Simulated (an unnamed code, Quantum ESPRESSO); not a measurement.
# Simulated XPS, UPS and emission spectra of MoSi2

Wanted: projected DOS of MoSi2, weighted into photoemission and X-ray emission spectra, at several levels of theory.

Main program and level: the unnamed code and Quantum ESPRESSO 7.5; DFT, PBE, plane-wave PAW, default files, scalar-relativistic, in the first sound run; inputs show where later runs differ.

This is a report of a sequence of runs, with most program output left out.

The database entry behind the starting cell is an old determination (1927), so it need not match the best structure at ambient conditions.

### Step 1. Set-up

Symmetry: I4/mmm, No. 139, tetragonal system. Conventional cell: a = 3.200 Å, b = 3.200 Å, c = 7.861 Å, α = 90.00°, β = 90.00°, γ = 90.00°. Nearest to Mo lie 10 Si at 2.62 Å. Si has 5 Si at 2.61 to 2.63 Å and 5 Mo at 2.62 Å nearest. Farther neighbours are not listed.

### Step 2. The base run

The base run gives the projected DOS, from which the spectra are built. The DOS is taken on a denser mesh than the density.

The input, input.yaml:

```yaml
crystal:
  lattice:
    - [-1.6, 1.6, 3.9305]
    - [1.6, -1.6, 3.9305]
    - [1.6, 1.6, -3.9305]
  atoms:
    - { symbol: Mo, position: [0.0, 0.0, 0.0] }
    - { symbol: Si, position: [0.667, 0.667, 0.0] }
    - { symbol: Si, position: [0.333, 0.333, 0.0] }
kpoints:
  mp_grid: { grid: [16, 16, 16] }
  band_path:
    path:
      - [[0.0, 0.0, 0.0], [0.0, 0.0, 0.5], [0.25, 0.25, 0.25], [0.0, 0.5, 0.0], [0.0, 0.0, 0.0], [0.5, 0.5, -0.5], [0.291427, 0.708573, -0.291427]]
      - [[-0.291427, 0.291427, 0.291427], [0.0, 0.0, 0.0]]
      - [[0.0, 0.0, 0.5], [-0.082854, 0.082854, 0.5]]
      - [[0.5, 0.5, -0.082854], [0.5, 0.5, -0.5]]
    npoints: 10
scf:
  occupations: { method: fermi_dirac, width: 0.05 }
  n_extra_bands: 10
hamiltonian:
  xc: pbe
  pseudopotentials: { kind: paw }
output:
  forces: true
  stress: true
  dos:
    projected: true
    de: 0.05
    e_range: [-36, 12]
    nscf_kmesh: { grid: [28, 28, 28] }
  fatbands: true
  write_density: true
  write_potential: true
  elf: true
  volumetric_format: npy
```

Started as:

```sh
> dft run input.yaml --threads 2 --pin off --max-ram 6144MiB --backend cpu --events-out ev --progress --plain --runs-dir out
```

Run time: 33 s. Hardware: 2 threads of Arm Neoverse V1, shared host; peak memory 0.95 GiB; 66 s of CPU time.

Numbers from this step:

```
free energy                                    : -6229.1179 eV
energy at zero smearing                        : -6229.1167 eV
smearing term TS                               : 0.002315 eV
Fermi energy                                   : 15.98 eV
symmetry operations                            : 16
pressure                                       : 2.236 GPa
zero of energy                                 : Fermi level
share of occupied states in no projected shell : 0.0104 of the occupied states in the window
DOS at the Fermi level                         : 0.2584 states/eV/cell
```

The electronic bands at the labelled points (eV, zero at the Fermi level; # counts the bands kept):

```
     point     #4     #5     #6     #7     #8    #9   #10   #11
         Γ  -3.01  -2.65  -2.65   0.42   3.08  3.12  3.64  3.64
   halfway  -5.22  -2.68  -2.39  -1.71   2.83  3.33  3.59  3.73
         X  -5.27  -4.49  -3.06  -1.13   2.33  2.72  3.02  3.25
   halfway  -5.90  -3.57  -2.73  -1.41   1.21  2.33  3.47  3.96
         P  -6.25  -2.78  -2.05  -2.05   0.23  2.33  4.00  4.00
   halfway  -3.75  -3.16  -1.89  -1.81   0.39  2.18  3.32  4.00
         N  -4.47  -2.61  -2.50  -0.51   2.27  3.03  4.03  4.26
   halfway  -3.35  -2.20  -2.03  -1.23   1.57  2.21  4.10  4.34
         Γ  -3.01  -2.65  -2.65   0.42   3.08  3.12  3.64  3.64
   halfway  -2.22  -2.10  -2.10   0.48   1.70  1.70  1.97  4.23
         M  -2.28  -0.58  -0.58  -0.52  -0.52  0.55  4.62  5.16
   halfway  -2.58  -1.56  -1.40  -0.41   0.05  1.62  4.52  5.63
         S  -2.78  -2.41  -2.32  -0.42   1.51  3.08  3.56  4.52
jump to S0  -2.78  -2.41  -2.32  -0.42   1.51  3.08  3.56  4.52
   halfway  -3.43  -2.34  -1.85  -1.66   1.70  2.20  3.89  4.65
         Γ  -3.01  -2.65  -2.65   0.42   3.08  3.12  3.64  3.64
 jump to X  -5.27  -4.49  -3.06  -1.13   2.33  2.72  3.02  3.25
   halfway  -4.78  -4.49  -3.03  -1.31   2.16  2.48  2.68  3.89
         R  -4.50  -3.88  -2.93  -1.71   1.79  1.95  2.58  4.70
 jump to G  -4.50  -3.88  -2.93  -1.71   1.79  1.95  2.58  4.70
   halfway  -4.46  -1.74  -1.68  -0.76   0.03  1.50  3.61  5.86
         M  -2.28  -0.58  -0.58  -0.52  -0.52  0.55  4.62  5.16
```

Of the projections kept (Mo s, Mo d, Si s, Si p, not projected), the largest for each band there; the rest of the weight can lie on other orbitals:

```
point         #4         #5         #6         #7         #8                  #9                 #10                 #11
    Γ  Mo d 0.98  Mo d 0.56  Mo d 0.56  Mo d 0.98  Si p 0.53  not projected 1.00           Si p 0.85           Si p 0.85
    X  Si s 0.85  Si p 0.44  Mo d 0.78  Si p 0.89  Mo d 1.00           Mo d 0.68           Si p 0.77           Mo d 0.60
    P  Si s 0.60  Si p 0.58  Si p 0.58  Si p 0.58  Mo d 0.43           Mo d 1.00  not projected 0.37  not projected 0.37
    N  Si p 0.94  Mo d 0.83  Mo d 0.74  Mo d 0.94  Mo d 0.86           Si p 0.90           Si s 0.44           Si p 0.51
    Γ  Mo d 0.98  Mo d 0.56  Mo d 0.56  Mo d 0.98  Si p 0.53  not projected 1.00           Si p 0.85           Si p 0.85
    M  Mo d 0.74  Mo d 0.91  Mo d 0.91  Si p 0.98  Si p 0.98           Mo d 0.99           Si p 0.67           Si s 0.71
```

The DOS has structure finer than the step of the table below, so its rows give means over 2 eV, whole bins alone (the curve runs from -36.0 to 9.32 eV). Peaks (eV: height): total -34.9: 31.1, -2.2: 4.69; Mo 4d -2.2: 2.66, 2.2: 1.78; Si 3p -34.9: 0.559, -6.1: 0.941, -2.2: 1.72, 7.2: 0.800; Si 3s -9.1: 0.548, -8.6: 0.501, 2.2: 0.468, 3.4: 0.310; Mo 5s -3.7: 0.0847, 3.3: 0.249, 4.1: 0.234, 8.5: 0.178.

* holds the states left over by the projection beside any projected weight of its own. DOS against E, zero at the Fermi level; means over each step; values in states/eV/cell:

```
E (eV)   total    Mo 4d    Si 3p    Si 3s    Mo 5s   Mo 5p*  Mo 4p
   -34    2.59  0.00211   0.0433  0.00700  0.00200        0   2.54
   -32       0        0        0        0        0        0      0
   -30       0        0        0        0        0        0      0
   -28       0        0        0        0        0        0      0
   -26       0        0        0        0        0        0      0
   -24       0        0        0        0        0        0      0
   -22       0        0        0        0        0        0      0
   -20       0        0        0        0        0        0      0
   -18       0        0        0        0        0        0      0
   -16       0        0        0        0        0        0      0
   -14  0.0256   1.4e-4  0.00162   0.0128   0.0109   7.6e-5      0
   -12   0.370   0.0120   0.0906    0.190   0.0709  0.00595      0
   -10   0.672   0.0970    0.206    0.323   0.0334   0.0128      0
    -8   0.750    0.175    0.245    0.299   0.0190   0.0120      0
    -6   0.956    0.244    0.583   0.0824   0.0323   0.0141      0
    -4    1.22    0.527    0.476    0.143   0.0446   0.0294      0
    -2    2.66     1.51    0.944    0.105   0.0181   0.0806      0
     0   0.652    0.455    0.130   0.0444  0.00237   0.0195      0
     2    1.79    0.938    0.462    0.269   0.0321   0.0883      0
     4    1.92    0.520    0.653    0.237    0.184    0.323      0
     6    1.59    0.247    0.711    0.132   0.0835    0.418      0
     8    1.44    0.121    0.601   0.0608    0.105    0.554      0
```

Simulated valence spectra by photon energy, shown to 13 eV, since a deeper line would dwarf them at some energies; the 100 % can be that line's tail at the edge; this run's widths, added to any smearing of the DOS itself: Gaussian 0.1 eV, Lorentzian 0.05 eV. Intensity against binding energy, zero at the Fermi level; values in % of the maximum within 13 eV:

```
binding energy (eV)  21.2 eV  60 eV  900 eV  1486.7 eV  5414.7 eV
                 -1    0.199  0.194   0.203      0.206      0.224
                  0     3.90   3.50    3.76       3.75       3.59
                  1     28.9   24.3    27.7       27.7       27.1
                  2     75.6   80.0    76.5       76.4       76.2
                  3     45.3   46.1    46.8       47.5       52.6
                  4     20.3   25.2    23.3       24.1       31.2
                  5     12.4   20.3    15.6       16.0       20.8
                  6     14.1   25.1    17.3       17.3       20.6
                  7     6.12   9.85    8.67       9.38       14.9
                  8     7.82   14.7    13.0       14.5       26.3
                  9     11.0   20.6    19.3       22.0       41.9
                 10     3.44   10.4    8.65       10.2       22.3
                 11     1.77   8.40    6.79       8.31       20.5
                 12        -   5.27    4.46       5.74       16.4
```

Maxima picked by a test of local sharpness, so broad peaks and shoulders can be missing; peaks within 0.45 eV of a curve's cut are left out. Valence peaks, by row, the first 40 of 41 rows:

```
photon energy (eV)  binding energy (eV)  height (% of the maximum within 13 eV)  main shell  its share (%)
              21.2                 9.05                                   11.98       Mo 4d          92.82
              21.2                  8.5                                   9.049       Mo 4d          90.53
              21.2                 6.05                                   14.35       Mo 4d          92.35
              21.2                  5.1                                    14.2       Mo 4d          93.12
              21.2                 3.65                                   32.26       Mo 4d          97.11
              21.2                  2.2                                     100       Mo 4d          97.92
              21.2                  0.6                                   34.09       Mo 4d          99.59
                60                34.85                                   822.7       Mo 4p          99.14
                60                 9.05                                   22.04       Si 3s          42.73
                60                 8.55                                   19.59       Si 3s           42.6
                60                 6.75                                   10.39       Mo 4d          42.02
                60                    6                                   25.39       Si 3p          57.09
                60                 5.15                                   23.73       Si 3p          50.15
                60                 3.65                                   36.29       Mo 4d          62.89
                60                  2.2                                     100       Mo 4d          71.34
                60                  0.6                                   26.49       Mo 4d          93.38
               900                34.85                                    1749       Mo 4p          99.82
               900                 9.05                                   20.84       Mo 4d          49.05
               900                  8.5                                   17.21       Si 3s          46.54
               900                 6.05                                   17.56       Mo 4d          69.33
               900                  5.1                                   17.71       Mo 4d          68.63
               900                 3.65                                   35.16       Mo 4d          81.86
               900                  2.2                                     100       Mo 4d          89.98
               900                  0.6                                   31.85       Mo 4d          97.95
              1487                34.85                                    2709       Mo 4p          99.88
              1487                 9.05                                   23.74       Si 3s          51.12
              1487                 8.55                                   19.72       Si 3s          54.54
              1487                 6.05                                   17.55       Mo 4d          69.39
              1487                  5.1                                   18.04       Mo 4d          67.39
              1487                 3.65                                   36.08       Mo 4d           79.8
              1487                  2.2                                     100       Mo 4d          90.01
              1487                  0.6                                   31.88       Mo 4d          97.88
              5415                34.85                                    8876       Mo 4p          99.94
              5415                 9.05                                   45.17       Si 3s          73.06
              5415                 8.55                                   39.13       Si 3s          74.76
              5415                 6.05                                   20.99       Mo 4d          53.71
              5415                  5.1                                   22.89       Mo 4d          49.17
              5415                  3.7                                   44.19       Mo 4d          59.21
              5415                 2.35                                   98.53       Mo 4d           81.5
              5415                  2.2                                     100       Mo 4d          83.32
```

The intensity has structure finer than the step of the table below, so its rows give means over 1 eV, whole bins alone (the curve runs from -36.0 to 1.43 eV). Peaks (eV: height): Mo L-beta2 -2.4: 100.0; Si K-beta -5.8: 58.1, -2.3: 99.7; Si K-beta, E along x -5.8: 57.8, -2.2: 102; Si K-beta, E along y -5.8: 57.8, -2.2: 102; Si K-beta, E along z -5.3: 61.5, -2.4: 102.

Shapes are the site's partial DOS without matrix elements, which overweights lines from ligand s bands. Intensity against emission energy less the core level's binding energy, zero at the Fermi level; means over each step; values in % of the unpolarised maximum:

```
emission energy less the core level's binding energy (eV)  Mo L-beta2  Si K-beta  Si K-beta, E along x  Si K-beta, E along y  Si K-beta, E along z  Si L2,3
                                                      -35       0.304       6.32                  5.79                  5.79                  7.40     3.69
                                                      -34       0.250       1.15                  1.07                  1.07                  1.31   0.0172
                                                      -33       0.206      0.245                 0.228                 0.228                 0.278  0.00407
                                                      -32       0.202      0.131                 0.123                 0.123                 0.146  0.00283
                                                      -31       0.210     0.0966                0.0920                0.0920                 0.106  0.00255
                                                      -30       0.222     0.0840                0.0807                0.0807                0.0908  0.00255
                                                      -29       0.238     0.0800                0.0772                0.0772                0.0854  0.00267
                                                      -28       0.257     0.0802                0.0778                0.0778                0.0849  0.00287
                                                      -27       0.280     0.0832                0.0810                0.0810                0.0876  0.00315
                                                      -26       0.305     0.0884                0.0862                0.0862                0.0926  0.00349
                                                      -25       0.335     0.0954                0.0933                0.0933                0.0997  0.00392
                                                      -24       0.369      0.105                 0.102                 0.102                 0.109  0.00446
                                                      -23       0.410      0.116                 0.114                 0.114                 0.121  0.00513
                                                      -22       0.458      0.130                 0.128                 0.128                 0.135  0.00598
                                                      -21       0.515      0.148                 0.146                 0.146                 0.154  0.00709
                                                      -20       0.585      0.171                 0.168                 0.168                 0.177  0.00856
                                                      -19       0.670      0.201                 0.198                 0.198                 0.207   0.0106
                                                      -18       0.778      0.240                 0.237                 0.237                 0.247   0.0135
                                                      -17       0.917      0.296                 0.292                 0.292                 0.303   0.0180
                                                      -16        1.10      0.379                 0.376                 0.376                 0.386   0.0258
                                                      -15        1.37      0.521                 0.518                 0.518                 0.525   0.0419
                                                      -14        1.77      0.860                 0.861                 0.861                 0.860    0.222
                                                      -13        2.49       2.75                  2.78                  2.78                  2.71     15.9
                                                      -12        3.86       7.91                  8.04                  8.04                  7.64     37.6
                                                      -11        6.28       13.3                  14.7                  14.7                  10.3     50.5
                                                      -10        10.1       17.0                  19.1                  19.1                  12.7     57.2
                                                       -9        14.8       21.4                  18.7                  18.7                  26.7     81.4
                                                       -8        17.5       21.7                  17.6                  17.6                  30.1     59.6
                                                       -7        20.2       22.9                  20.1                  20.1                  28.4     27.7
                                                       -6        26.4       50.4                  49.1                  49.1                  52.9     12.2
                                                       -5        35.2       45.5                  43.2                  43.2                  50.3     20.5
                                                       -4        54.3       42.4                  43.2                  43.2                  40.8     30.2
                                                       -3        85.7       63.7                  61.6                  61.6                  67.9     29.4
                                                       -2        92.9       83.7                  85.8                  85.8                  79.6     21.5
                                                       -1        62.5       25.3                  26.4                  26.4                  23.1     5.34
                                                        0        32.6       6.83                  7.59                  7.59                  5.13    0.258
```

Window up to 9.3 eV. Shell moments, by row:

```
element  shell  occupied states an atom  centre of occupied part (eV)  rms width of occupied part (eV)  centre up to the window's top (eV)  rms width up to the window's top (eV)
     Mo     5s                   0.4641                        -8.547                             4.58                              0.5545                                  7.436
     Mo     4p                    5.863                        -34.89                          0.07506                              -34.89                                0.07506
     Mo    5p*                   0.3291                        -4.039                            3.006                               5.371                                  3.791
     Mo     4d                    5.708                        -3.303                            2.478                               -0.58                                   3.98
     Si     3s                    1.169                        -8.289                            3.907                              -3.569                                  6.774
     Si     3p                    2.649                          -5.4                            5.108                             -0.1264                                  6.638
```

Electrostatic potential energy in the ac plane of the conventional cell at fractional y = 0.000, with atoms of Mo and Si within 0.2 Å of it. With pseudopotentials it is smooth inside the atoms' cores, unlike the true potential.

Ten even steps from '0' (-53 eV) to '9' (17 eV), each cell a mean:
```
00147999986300
12468999998632
67889999999876
99999999999999
89999999999999
66789999999876
12478999998632
00258999997420
01368999998521
34689999999754
78899999999988
99999999999999
89999999999999
66789999999876
12478999998632
00258999997420
01368999998521
34689999998754
88899999999988
99999999999999
88999999999988
44689999998754
00258999997410
00037999986200
```
Columns run along a (3.2 Å; values clipped at the 3rd and 97th percentile), rows up along c (7.9 Å), edges of the conventional cell, whose origin can differ from the input's. Atoms in or near the plane, at fractional coordinates: Mo at (0.00, 0.00), Si at (0.00, 0.67), Si at (0.00, 0.33).

[end of part 1 of 3]

[Logs are printed without paths, hosts, clocks, repeated set-up lines and the standing remarks that a program may print on its own settings, such as how far it seeks lower states.]

[Hosts, paths, dates, database ids (printed as entryN), source tags and the programs' standing remarks are cut or masked in the printed files.]

[Maps of the electrostatic potential energy from the unnamed code leave out the sawtooth potential of an applied field or a dipole correction, so their vacuum need not be flat; work functions include it.]

[Peak lists hold at most the 14 tallest peaks of each spectrum; further lines can be left out.]
